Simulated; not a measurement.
**Magnetic state of Sr2CuO3 from several starts**

Wanted: the moments of Sr2CuO3 and the energy of each order that was tried.

Program: an electronic-structure code. Level of theory: PBEsol with U = 6 eV on Cu d; plane-wave spin-polarised DFT, collinear, default PAW files, self-consistent single point. Results are calculated unless marked as measured.

**1. The starting structure**

The structure is orthorhombic, space group Immm (No. 71). Conventional cell: a = 3.485 Å, b = 3.912 Å, c = 12.688 Å, α = 90.00°, β = 90.00°, γ = 90.00°. Nearest to Sr lie 7 O at 2.52 to 2.62 Å. Cu has 4 O at 1.95 to 1.96 Å nearest. O has 1 Cu at 1.95 Å and 5 Sr at 2.52 to 2.62 Å nearest. O has 2 Cu at 1.96 Å and 4 Sr at 2.56 Å nearest. Farther neighbours and most contacts between anions are not listed.

**2. Start 1: ferro +**

The first start has every moment pointing the same way.

Input file input.yaml:

```yaml
crystal:
  lattice:
    - [-1.7425, 1.956, 6.344]
    - [1.7425, -1.956, 6.344]
    - [1.7425, 1.956, -6.344]
  atoms:
    - { symbol: Sr, position: [0.1476, 0.6476, 0.5] }
    - { symbol: Sr, position: [0.8524, 0.3524, 0.5] }
    - { symbol: Cu, position: [0.5, 0.0, 0.5], spin: 1.0 }
    - { symbol: O, position: [0.346, 0.846, 0.5] }
    - { symbol: O, position: [0.654, 0.154, 0.5] }
    - { symbol: O, position: [0.0, 0.0, 0.0] }
magnetization:
  spin_polarized: true
kpoints:
  mp_grid: { grid: [10, 10, 10] }
hamiltonian:
  xc: pbesol
  hubbard:
    sites: [{ species: Cu, l: d, u_eff: 6.0 }]
    projectors: ortho-atomic
scf:
  occupations: { method: fermi_dirac, width: 0.1 }
checkpoint:
  write: ground.run
  compress: false
  write_wavefunctions: false
  write_every: 100000
```

The run is started by

```bash
> dft run input.yaml --threads 4 --pin off --max-ram 15360MiB --backend cpu --events-out ev --progress --plain --runs-dir out
```

Numbers of over 12 decimals in the logs are rounded to 6 here.

Log:

```text
basis.fft_grid_basis auto: the FFT boxes are laid along the combinations [[1, 0, 1], [0, 1, 1], [0, 0, 1]] of the cell's own vectors, 3.912, 3.485 and 6.864 Å long. The dense box has 27×24×48 points. Along the cell's own vectors, as sized, it would have 48×48×48, 3.56 times as many. Of the 8 symmetry operations that the crystal satisfies within crystal.symmetry.tolerance (time reversal apart; of a slab, those that ke [...]
Engine: dft, aarch64-unknown-linux-gnu
Pseudopotentials: kind: paw
Pseudopotential: Sr, paw, valence charge 10, recommended cutoff 420 eV (normal), Sr.paw
Pseudopotential: Cu, paw, valence charge 19, recommended cutoff 420 eV (normal), Cu.paw
Pseudopotential: O, paw, valence charge 6, recommended cutoff 420 eV (normal), O.paw
Functional definition: PBEsol
  exchange = pbesol_x
  correlation = pbesol_c
Crystal: 6 atoms, lattice volume = 86.490 Å³
Basis set: ecut = 420 eV, 1699 PW (Γ), FFT grids on a1+a3, a2+a3, a3
Bands: 35, of which v1, the nominal top of the filled ones, is band 29 counted from 1 (28 counted from 0)
Symmetry: 8 space group operations
Space group: Immm (ITA 71), of the structure as read, at distance tolerance 4.4e-5 Å
Magnetic group: BNS 71.533 (UNI 631), of the structure as read, at distance tolerance 4.4e-5 Å
k-points: 171 of 1000
Non-local potential: Sr, projectors of the file, l = 0: 3, l = 1: 2, l = 2: 2
Non-local potential: Cu, projectors of the file, l = 0: 3, l = 1: 2, l = 2: 3, l = 3: 1
Non-local potential: O, projectors of the file, l = 0: 2, l = 1: 2, l = 2: 1
PAW form: soft (Blöchl's): semilocal exchange-correlation on the pseudo side does not see the compensation charge
PAW frozen core: Sr, regenerated for the run's functional, and the local potential with it (the file was generated under x = pbe(κ = 0.804, μ = 0.219515), c = pbe(β = 0.066725))
PAW frozen core: Cu, regenerated for the run's functional, and the local potential with it (the file was generated under x = pbe(κ = 0.804, μ = 0.219515), c = pbe(β = 0.066725))
PAW frozen core: O, regenerated for the run's functional, and the local potential with it (the file was generated under x = pbe(κ = 0.804, μ = 0.219515), c = pbe(β = 0.066725))
PAW one-centre angular grid: Sr, 110 points (default); XC on 64 Gauss nodes
PAW one-centre angular grid: Cu, 590 points (default); XC on 64 Gauss nodes
PAW one-centre angular grid: O, 110 points (default); XC on 64 Gauss nodes
Initial density: superposition of atomic densities (chi_scale 0.1, normalization cell, long waves kept (reshape's long-wave potential 0.07 eV rms))
Starting moments: Σ|m| = 1 μB on 1 of 6 sites
Initial wavefunctions: pseudopotential atomic-orbital guess
Functional: x = pbesol(κ = 0.804, μ = 0.123457), c = pbesol(β = 0.046)
SCF iter   1: F=—  HF=-15261.918720 eV  |F-HF|=—  |Δ(HF+E_count)|=         —  Δρ=7.91e-2 (↑7.91e-2 ↓4.58e-2)  dr2=1.11e1  dr2_m=9.73e-1  M=0.299 μB ∫|m|=0.397 μB  β_m=0.30  ethr=3.10e-3  ⟨swp⟩=8.4  Hψ=62177  notcnv=0
preconditioner: auto → Kerker (q_TF=auto, 2.545 Å⁻¹)  [metal: Δε(μ)=0.014 eV  Ē_g=12.791 eV  σ=0.100 eV  W_gap=0.03  n_scr=24 (ndim 8)  ℏωp=26.8 eV  f_vac=0.000  D(μ)=1.01/eV (n_scr^D=2)]
spin=Collinear: Kerker preconditioning applied to the charge; magnetization (m = ρ↑ − ρ↓) channel mixes plain (no charge-response kernel on spin).
SCF iter   2: F=—  HF=-15260.665382 eV  |F-HF|=—  |Δ(HF+E_count)|=    1.25e0  Δρ=4.07e-2 (↑4.07e-2 ↓3.30e-2)  dr2=3.47e0  dr2_m=6.16e-1  M=0.283 μB ∫|m|=0.343 μB  β_m=0.30  ethr=3.10e-3  ⟨swp⟩=3.0  Hψ=22914  notcnv=0  defer=75
SCF iter   3: F=—  HF=-15260.183591 eV  |F-HF|=—  |Δ(HF+E_count)|=   4.82e-1  Δρ=2.92e-2 (↑2.92e-2 ↓1.65e-2)  dr2=1.71e0  dr2_m=2.80e-1  M=0.317 μB ∫|m|=0.369 μB  β_m=0.30  ethr=3.10e-3  ⟨swp⟩=3.2  Hψ=19572  notcnv=0  defer=78
SCF iter   4: F=—  HF=-15259.937271 eV  |F-HF|=—  |Δ(HF+E_count)|=   2.46e-1  Δρ=1.78e-2 (↑1.68e-2 ↓1.78e-2)  dr2=6.66e-1  dr2_m=1.76e-1  M=0.299 μB ∫|m|=0.341 μB  β_m=0.30  ethr=3.00e-3  ⟨swp⟩=2.7  Hψ=16336  notcnv=0  defer=334
SCF iter   5: F=—  HF=-15259.742297 eV  |F-HF|=—  |Δ(HF+E_count)|=   1.95e-1  Δρ=2.01e-2 (↑9.36e-3 ↓2.01e-2)  dr2=1.45e-1  dr2_m=1.42e-1  M=0.244 μB ∫|m|=0.282 μB  β_m=0.30  ethr=1.17e-3  ⟨swp⟩=3.6  Hψ=23360  notcnv=0  defer=411
SCF iter   6: F=—  HF=-15259.773746 eV  |F-HF|=—  |Δ(HF+E_count)|=   3.14e-2  Δρ=1.27e-2 (↑8.26e-3 ↓1.27e-2)  dr2=4.42e-2  dr2_m=8.25e-2  M=0.229 μB ∫|m|=0.264 μB  β_m=0.30  ethr=2.54e-4  ⟨swp⟩=1.9  Hψ=16378  notcnv=0  defer=404
SCF iter   7: F=—  HF=-15259.764672 eV  |F-HF|=—  |Δ(HF+E_count)|=   9.07e-3  Δρ=8.42e-3 (↑8.42e-3 ↓8.04e-3)  dr2=8.62e-3  dr2_m=5.20e-2  M=0.209 μB ∫|m|=0.242 μB  β_m=0.30  ethr=7.75e-5  ⟨swp⟩=2.2  Hψ=17441  notcnv=0  defer=404
SCF iter   8: F=—  HF=-15259.774065 eV  |F-HF|=—  |Δ(HF+E_count)|=   9.39e-3  Δρ=7.48e-3 (↑7.48e-3 ↓5.15e-3)  dr2=4.58e-3  dr2_m=3.11e-2  M=0.196 μB ∫|m|=0.228 μB  β_m=0.30  ethr=1.51e-5  ⟨swp⟩=2.0  Hψ=21852  notcnv=0  defer=404
SCF iter   9: F=—  HF=-15259.778907 eV  |F-HF|=—  |Δ(HF+E_count)|=   4.84e-3  Δρ=6.32e-3 (↑6.32e-3 ↓3.81e-3)  dr2=5.26e-3  dr2_m=2.01e-2  M=0.182 μB ∫|m|=0.212 μB  β_m=0.30  ethr=8.04e-6  ⟨swp⟩=2.0  Hψ=16409  notcnv=0  defer=417
Mixer restart at iter 9: flushing history
spin-set hold released at iteration 9 (site moments contracting): the magnetisation degrees of freedom join the quasi-Newton model from the next iteration; the mixer history was flushed
[...]
SCF iter  14: F=—  HF=-15259.794356 eV  |F-HF|=—  |Δ(HF+E_count)|=   2.39e-4  Δρ=3.13e-4 (↑3.13e-4 ↓1.96e-4)  dr2=1.12e-4  dr2_m=5.94e-6  M=0.004 μB ∫|m|=0.005 μB  β_m=0.84  ethr=5.40e-7  ⟨swp⟩=2.0  Hψ=19702  notcnv=0  defer=440
SCF iter  15: F=—  HF=-15259.794411 eV  |F-HF|=—  |Δ(HF+E_count)|=   5.50e-5  Δρ=2.69e-4 (↑2.69e-4 ↓1.47e-4)  dr2=8.95e-5  dr2_m=3.40e-6  M=0.002 μB ∫|m|=0.002 μB  β_m=0.92  ethr=1.97e-7  ⟨swp⟩=2.0  Hψ=15908  notcnv=0  defer=440
SCF iter  16: F=—  HF=-15259.794406 eV  |F-HF|=—  |Δ(HF+E_count)|=   4.63e-6  Δρ=4.32e-5 (↑3.77e-5 ↓4.32e-5)  dr2=4.55e-6  dr2_m=7.13e-8  M=-0.000 μB ∫|m|=0.000 μB  β_m=0.77  ethr=1.57e-7  ⟨swp⟩=2.0  Hψ=15559  notcnv=0  defer=440
SCF iter  17: F=—  HF=-15259.794405 eV  |F-HF|=—  |Δ(HF+E_count)|=   1.19e-6  Δρ=1.54e-5 (↑1.54e-5 ↓1.01e-5)  dr2=6.78e-7  dr2_m=3.68e-8  M=-0.000 μB ∫|m|=0.000 μB  β_m=0.89  ethr=7.98e-9  ⟨swp⟩=2.0  Hψ=18188  notcnv=0  defer=440
SCF iter  18: F=—  HF=-15259.794405 eV  |F-HF|=—  |Δ(HF+E_count)|=   1.12e-7  Δρ=8.49e-6 (↑4.32e-6 ↓8.49e-6)  dr2=3.21e-7  dr2_m=1.27e-8  M=0.000 μB ∫|m|=0.000 μB  β_m=0.94  ethr=1.19e-9  ⟨swp⟩=2.6  Hψ=18137  notcnv=0  defer=440
iter 19 did not close the SCF: its close was put off for a magnetic moment that had not settled (scf_convergence_deferred on its scf_iter line)
SCF iter  19: F=-15259.794405 eV  HF=-15259.794405 eV  |F-HF|=5.84e-8  |Δ(HF+E_count)|=   8.14e-9  Δρ=3.63e-6 (↑2.20e-6 ↓3.63e-6)  dr2=7.83e-8  dr2_m=1.40e-9  M=-0.000 μB ∫|m|=0.000 μB  β_m=0.97  ethr=1.75e-10  ⟨swp⟩=1.2  Hψ=30447  notcnv=0
iter 20 did not close the SCF: its close was put off for a magnetic moment that had not settled (scf_convergence_deferred on its scf_iter line)
SCF iter  20: F=-15259.794405 eV  HF=-15259.794405 eV  |F-HF|=2.98e-8  |Δ(HF+E_count)|=   9.42e-9  Δρ=2.51e-6 (↑2.36e-6 ↓2.51e-6)  dr2=2.26e-8  dr2_m=3.79e-10  M=0.000 μB ∫|m|=0.000 μB  β_m=0.87  ethr=1.37e-10  ⟨swp⟩=1.0  Hψ=32658  notcnv=0
SCF iter  21: F=-15259.794405 eV  HF=-15259.794405 eV  |F-HF|=2.99e-9  |Δ(HF+E_count)|=   4.93e-9  Δρ=1.07e-6 (↑7.77e-7 ↓1.07e-6)  dr2=2.32e-9  dr2_m=3.02e-11  M=-0.000 μB ∫|m|=0.000 μB  ethr=3.97e-11  ⟨swp⟩=1.0  Hψ=34188  notcnv=0
SCF 1 converged in 21 iterations: F = -15259.794405 eV  dr2 = 2.32e-9
  greatest PAW one-centre occupation: 1.000 electrons in one spin orbital (limit 2), on the Cu atom at site 2 (counted from 0), in its partial waves of l = 0
WARN: the starting moments were not kept: the SCF closed with an absolute magnetisation of 6.5e-6 μB, where they sum to 1 μB in size (1 site). That is at most 0.1 of that sum. Measured as dr2_m measures the in/out step, that magnetisation stands 6.4e-11 eV from none, at or under the dr2_threshold of 1.0e-7 eV: it is no larger than a step whose dr2_m would equal this threshold. The system may hold no moment; this SCF  [...]
SCF converged after 21 iterations
Magnetization: -0.0000 μB (28.5000 up, 28.5000 down)
Absolute magnetization: 0.0000 μB (∫|ρ↑−ρ↓|, with the PAW one-centre terms)
Spin contamination: 0.0000 ħ² per cell (⟨S²⟩ above its minimum at these occupations)
Per-site moments (μB) at R_I (Å): [(-4.786639045552823e-8, 1.038386), (-4.786639047499726e-8, 1.038386), (-4.24214472031983e-6, 0.8060052), (1.6193083630368014e-7, 0.806005), (1.6193083622262451e-7, 0.8060052), (-5.653936193802032e-8, 0.80685)]
Free energy (F): -15259.794405 eV
Harris-Foulkes:  -15259.794405 eV  (|F-HF|=2.99e-9)
Internal energy: -15259.776627 eV  (E = F + TS)
E sigma→0 (E₀):  -15259.785516 eV
Entropy (-TS):   -0.017778 eV (-2.963 meV/atom)
Fermi energy:    9.902846 eV
--- Per-component energies (eV) ---
  E_band       = -585.768435
  E_kinetic    = 1316.546812
  E_local      = -8085.041762  (includes V_loc(G=0)·N_el)
  E_nonlocal   = 948.222276
  E_hartree    = 3312.982246
  E_xc         = -653.401485
  E_vxc        = -722.269810  (∫ρ·V_xc dr)
  E_hubbard    = 1.102148  (on-site DFT+U / exact-exchange correction)
  E_vhub       = -26.496873  (the Hubbard potential's part of the band-sum identity)
  E_paw        = -7373.655447  (= ΣΔE_a)
  E_vpaw       = -642.703364  (= ΣTr[D̂ρ^β])
  E_aug_tail   = 0.007583  (compensation charges beyond the density's cutoff)
  E_ewald      = -4727.119759
  E_core_change = 0.580761  (= ΣΔE_core)
  E_smearing   = -0.017778  (= −TS)
  E_closure    = -0.000000  (closes the sum)
  Σ components = -15259.794405   (vs F -15259.794405, Δ=0.00e0)
Occupation matrices written to <dir>
```

The job ended after 31 s (4 threads of Arm Neoverse V1, shared host; peak memory 1 GiB).

The site moment vanishes on all atoms.

The run ends non-magnetic by the rule used here (no moment over 0.15 μB; the largest is 0.000).

**3. Run 2 (antiferro q=(0,1/2,0) +−)**

Wavevectors q are in fractions of the reciprocal vectors of the first cell as typed.

Now an order with opposed moments, at the same cutoff and smearing.

This order needs a doubled cell of 12 atoms.

input.yaml, the sections that differ from step 2:

```yaml
crystal:
  lattice:
    - [-1.7425, 1.956, 6.344]
    - [3.485, -3.912, 12.688]
    - [1.7425, 1.956, -6.344]
  atoms:
    - { symbol: Sr, position: [0.1476, 0.3238, 0.5] }
    - { symbol: Sr, position: [0.1476, 0.8238, 0.5] }
    - { symbol: Sr, position: [0.8524, 0.1762, 0.5] }
    - { symbol: Sr, position: [0.8524, 0.6762, 0.5] }
    - { symbol: Cu, position: [0.5, 0.0, 0.5], spin: 1.0 }
    - { symbol: Cu, position: [0.5, 0.5, 0.5], spin: -1.0 }
    - { symbol: O, position: [0.346, 0.423, 0.5] }
    - { symbol: O, position: [0.346, 0.923, 0.5] }
    - { symbol: O, position: [0.654, 0.077, 0.5] }
    - { symbol: O, position: [0.654, 0.577, 0.5] }
    - { symbol: O, position: [0.0, 0.0, 0.0] }
    - { symbol: O, position: [0.0, 0.5, 0.0] }
kpoints:
  mp_grid: { grid: [10, 5, 10] }
# magnetization, hamiltonian, scf, checkpoint: as in step 2
```

Log:

```text
[...]
Crystal: 12 atoms, lattice volume = 172.980 Å³
Basis set: ecut = 420 eV, 3405 PW (Γ), FFT grids on a1+a3, a2+2a3, a3
Bands: 70, of which v1, the nominal top of the filled ones, is band 57 counted from 1 (56 counted from 0)
Symmetry: 4 space group operations
[...]
k-points: 141 of 500
[...]
Starting moments: Σ|m| = 2 μB on 2 of 12 sites
Starting magnetic order: antiferromagnet; a translation exchanges its spin sublattices: spin-degenerate at every k-point
[...]
SCF iter   1: F=—  HF=-30523.843099 eV  |F-HF|=—  |Δ(HF+E_count)|=         —  Δρ=6.44e-2 (↑6.44e-2 ↓6.44e-2)  dr2=2.23e1  dr2_m=1.88e0  M=0.000 μB ∫|m|=0.796 μB  β_m=0.30  ethr=3.10e-3  ⟨swp⟩=9.5  Hψ=49403  notcnv=0  defer=135
[...]
SCF iter  21: F=-30519.588810 eV  HF=-30519.588810 eV  |F-HF|=4.50e-9  |Δ(HF+E_count)|=   9.40e-9  Δρ=7.60e-7 (↑7.60e-7 ↓7.60e-7)  dr2=2.92e-9  dr2_m=6.83e-11  M=0.000 μB ∫|m|=0.000 μB  ethr=3.90e-11  ⟨swp⟩=1.0  Hψ=27386  notcnv=0
SCF 1 converged in 21 iterations: F = -30519.588810 eV  dr2 = 2.92e-9
[...]
SCF converged after 21 iterations
Magnetization: 0.0000 μB (57.0000 up, 57.0000 down)
Absolute magnetization: 0.0000 μB (∫|ρ↑−ρ↓|, with the PAW one-centre terms)
[...]
Per-site moments (μB) at R_I (Å): [(1.9746538944166172e-8, 1.038386), (-1.974653894416615e-8, 1.038386), (-1.9746538920228436e-8, 1.038386), (1.9746538920228786e-8, 1.03838592), (-5.5568817233788965e-6, 0.806005), (5.5568817233788965e-6, 0.806005), (-1.1692361819692326e-7, 0.806005), (1.1692361819692285e-7, 0.806005), (1.1692361820377657e-7, 0.8060052), (-1.1692361820377631e-7, 0.806005), (-2.1974834975035913e-7, 0.80685), (2.1974834975035913e-7, 0.80685)]
Free energy (F): -30519.588810 eV
[...]
Internal energy: -30519.553254 eV  (E = F + TS)
E sigma→0 (E₀):  -30519.571032 eV
Entropy (-TS):   -0.035556 eV (-2.963 meV/atom)
Fermi energy:    9.902850 eV
[...]
Occupation matrices written to <dir>
```

The job ended after 63 s (4 threads; peak memory 2.4 GiB).

The site moment vanishes on all atoms.

The run ends non-magnetic by the rule used here (no moment over 0.15 μB; the largest is 0.000).

**4. Start 3: antiferro q=(0,1/2,1/2) +−**

A self-consistent run from these starting moments shows which magnetic state they lead to.

This order needs a doubled cell of 12 atoms.

This run holds the same structure in another cell (c 6.864 → 3.485 Å, α 150.6 → 75.3°, β 146.9 → 104.7°).

input.yaml, the sections that differ from step 3:

```yaml
crystal:
  lattice:
    - [-1.7425, 1.956, 6.344]
    - [3.485, -3.912, 12.688]
    - [3.485, 0.0, 0.0]
  atoms:
    - { symbol: Sr, position: [0.1476, 0.0738, 0.5] }
    - { symbol: Sr, position: [0.1476, 0.5738, 0.5] }
    - { symbol: Sr, position: [0.8524, 0.9262, 0.5] }
    - { symbol: Sr, position: [0.8524, 0.4262, 0.5] }
    - { symbol: Cu, position: [0.5, 0.75, 0.5], spin: 1.0 }
    - { symbol: Cu, position: [0.5, 0.25, 0.5], spin: -1.0 }
    - { symbol: O, position: [0.346, 0.173, 0.5] }
    - { symbol: O, position: [0.346, 0.673, 0.5] }
    - { symbol: O, position: [0.654, 0.827, 0.5] }
    - { symbol: O, position: [0.654, 0.327, 0.5] }
    - { symbol: O, position: [0.0, 0.0, 0.0] }
    - { symbol: O, position: [0.0, 0.5, 0.0] }
# magnetization, kpoints, hamiltonian, scf, checkpoint: as in step 3
```

Log:

```text
[...]
Crystal: 12 atoms, lattice volume = 172.980 Å³
Basis set: ecut = 420 eV, 3379 PW (Γ)
Bands: 70, of which v1, the nominal top of the filled ones, is band 57 counted from 1 (56 counted from 0)
Symmetry: 4 space group operations
[...]
k-points: 141 of 500
[...]
Starting moments: Σ|m| = 2 μB on 2 of 12 sites
[...]
Free energy (F): -30519.723376 eV
[...]
Internal energy: -30519.721784 eV  (E = F + TS)
E sigma→0 (E₀):  -30519.722580 eV
Entropy (-TS):   -0.001592 eV (-0.133 meV/atom)
Fermi energy:    9.909454 eV
[...]
Occupation matrices written to <dir>
[key lines of the parts left out:]
SCF converged after 23 iterations
Magnetization: 0.0000 μB (57.0000 up, 57.0000 down)
```

Elapsed: 65 s, on 4 threads; peak memory 2.5 GiB.

Site moment by atom:

| atom | site moment (μB) |
| --- | --- |
| Sr1 | -0.003 |
| Sr2 | 0.003 |
| Sr3 | 0.003 |
| Sr4 | -0.003 |
| Cu5 | 0.409 |
| Cu6 | -0.409 |
| O7 | -0.069 |
| O8 | 0.069 |
| O9 | 0.069 |
| O10 | -0.069 |
| O11 | 0.000 |
| O12 | 0.000 |

The run ends antiferromagnetic, with moments up to 0.409 μB, 11.2 meV an atom below the first run in free energy.

**5. Run 4 (antiferro q=(0,0,1/2) +−)**

A self-consistent run from these starting moments shows which magnetic state they lead to.

To compare like with like, the orbital state of the lowest run so far is carried over.

The cell is doubled to 12 atoms to hold this order.

This run holds the same structure in another cell (b 13.727 → 6.864 Å, c 3.485 → 13.727 Å, α 75.3 → 150.6°, β 104.7 → 146.9°).

Input file input.yaml:

```yaml
crystal:
  lattice:
    - [-1.7425, 1.956, 6.344]
    - [1.7425, -1.956, 6.344]
    - [3.485, 3.912, -12.688]
  atoms:
    - { symbol: Sr, position: [0.1476, 0.6476, 0.25] }
    - { symbol: Sr, position: [0.1476, 0.6476, 0.75] }
    - { symbol: Sr, position: [0.8524, 0.3524, 0.25] }
    - { symbol: Sr, position: [0.8524, 0.3524, 0.75] }
    - { symbol: Cu, position: [0.5, 0.0, 0.25], spin: 1.0 }
    - { symbol: Cu, position: [0.5, 0.0, 0.75], spin: -1.0 }
    - { symbol: O, position: [0.346, 0.846, 0.25] }
    - { symbol: O, position: [0.346, 0.846, 0.75] }
    - { symbol: O, position: [0.654, 0.154, 0.25] }
    - { symbol: O, position: [0.654, 0.154, 0.75] }
    - { symbol: O, position: [0.0, 0.0, 0.0] }
    - { symbol: O, position: [0.0, 0.0, 0.5] }
magnetization:
  spin_polarized: true
kpoints:
  mp_grid: { grid: [10, 10, 5] }
hamiltonian:
  xc: pbesol
  hubbard:
    occupation_matrices:
      a2_more:
        matrix:
          - [0.9636, 0.0, 0.0, -0.0036, 0.0]
          - [0.0, 0.998, 0.0, 0.0, 0.0]
          - [0.0, 0.0, 0.9975, 0.0, 0.0]
          - [-0.0036, 0.0, 0.0, 0.9731, 0.0]
          - [0.0, 0.0, 0.0, 0.0, 0.9978]
      a2_less:
        matrix:
          - [0.6874, 0.0, 0.0, -0.1603, 0.0]
          - [0.0, 0.9979, 0.0, 0.0, 0.0]
          - [0.0, 0.0, 0.9974, 0.0, 0.0]
          - [-0.1603, 0.0, 0.0, 0.8801, 0.0]
          - [0.0, 0.0, 0.0, 0.0, 0.9976]
    sites:
      - { site: 4, l: d, u_eff: 6.0, starting_ns: [{ spin: up, occupation_matrix: a2_more }, { spin: down, occupation_matrix: a2_less }] }
      - { site: 5, l: d, u_eff: 6.0, starting_ns: [{ spin: up, occupation_matrix: a2_less }, { spin: down, occupation_matrix: a2_more }] }
    projectors: ortho-atomic
scf:
  occupations: { method: fermi_dirac, width: 0.1 }
  lower_state_search: "off"
checkpoint:
  write: ground.run
  compress: false
  write_wavefunctions: false
  write_every: 100000
```

Log:

```text
[...]
Crystal: 12 atoms, lattice volume = 172.980 Å³
Basis set: ecut = 420 eV, 3387 PW (Γ), FFT grids on a1+a2+a3, a2, −a1+a2
Bands: 70, of which v1, the nominal top of the filled ones, is band 57 counted from 1 (56 counted from 0)
Symmetry: 4 space group operations
[...]
k-points: 141 of 500
[...]
Starting moments: Σ|m| = 2 μB on 2 of 12 sites
[...]
--- Specified on-site occupations, and those of the state reported ---
  electrons in the specified blocks: 18.9808 specified, 18.9807 found
  site 4 (l=d) ↓: largest change of an orbital's occupation 0.0004; electrons 4.5604 specified, 4.5601 found; spectral distance 0.0003
  site 5 (l=d) ↑: largest change of an orbital's occupation 0.0004; electrons 4.5604 specified, 4.5601 found; spectral distance 0.0003
[...]
Occupation matrices written to <dir>
[key lines of the parts left out:]
SCF converged after 19 iterations
Magnetization: 0.0000 μB (57.0000 up, 57.0000 down)
Free energy (F): -30519.724526 eV
Fermi energy:    9.909486 eV
```

Elapsed: 61 s, on 4 threads; peak memory 2.4 GiB.

The run ends antiferromagnetic, with moments up to 0.410 μB, 11.3 meV an atom below the first run in free energy.

(Continued in part 2 of 2.)

[Logs and program files are shortened in this print: banners, set-up blocks, solver, clock and traceback lines can be left out without a mark of their own.]

[Logs are printed without paths, hosts, clocks, repeated set-up lines and the standing remarks that a program may print on its own settings, such as how far it seeks lower states.]

[Hosts, paths, dates, database ids (printed as entryN), source tags and the programs' standing remarks are cut or masked in the printed files.]

[Where a cell is said to come from a database of computed structures, the database is the Materials Project.]
